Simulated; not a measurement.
## Amorphous SiO1.8 (140 atoms): a reference run and its variants

Density of this cell: 2.10 g/cm³. The cell holds 140 atoms: 50 Si and 90 O. Its edges and angles: a = 13.095 Å, b = 13.095 Å, c = 13.095 Å, α = 90.0°, β = 90.0°, γ = 90.0°. 140 atoms (50 Si, 90 O) placed at random at 2.1 g/cm³, melted at 5000 K for 10 ps at fixed volume with the Tersoff Si-O potential (Munetoh et al., Comput. Mater. Sci. 39, 334 (2007)). Quenched from 3800 K to 300 K at 100 K/ps and fixed volume, annealed at 2000 K for 20 ps, held 5 ps.

Geometry: as in the input.

Reference run: Kohn-Sham DFT, PBE, PAW (set soft_2), plane waves, cutoff 750 eV, Γ point, gaussian smearing of 0.025 eV.

* r.m.s. force component: 1.825 eV/Å
* spacing of highest filled and lowest empty level: 0.1052 eV
* SCF cycles: 21
* time: 88 s on 4 threads of Arm Neoverse V2, shared host

Variants, in no order:
A. support functions low
B. support functions high
C. support functions medium, spacing 0.275 Å
D. support functions medium, spacing 0.238 Å

Q: Order the variants from the smallest to the largest r.m.s. change of the forces.

B, A, D, C.

```tsv
variant	Δ force, r.m.s. (meV/Å)	share of r.m.s. force (%)	time over the reference's
B. support functions high	0.237	0.013	12
A. support functions low	0.552	0.0302	1.9
D. support functions medium, spacing 0.238 Å	1.14	0.0625	1.7
C. support functions medium, spacing 0.275 Å	26.2	1.44	1.1
```

[Logs are printed without paths, hosts, clocks, repeated set-up lines and the standing remarks that a program may print on its own settings, such as how far it seeks lower states.]

[Hosts, paths, dates, database ids (printed as entryN), source tags and the programs' standing remarks are cut or masked in the printed files.]
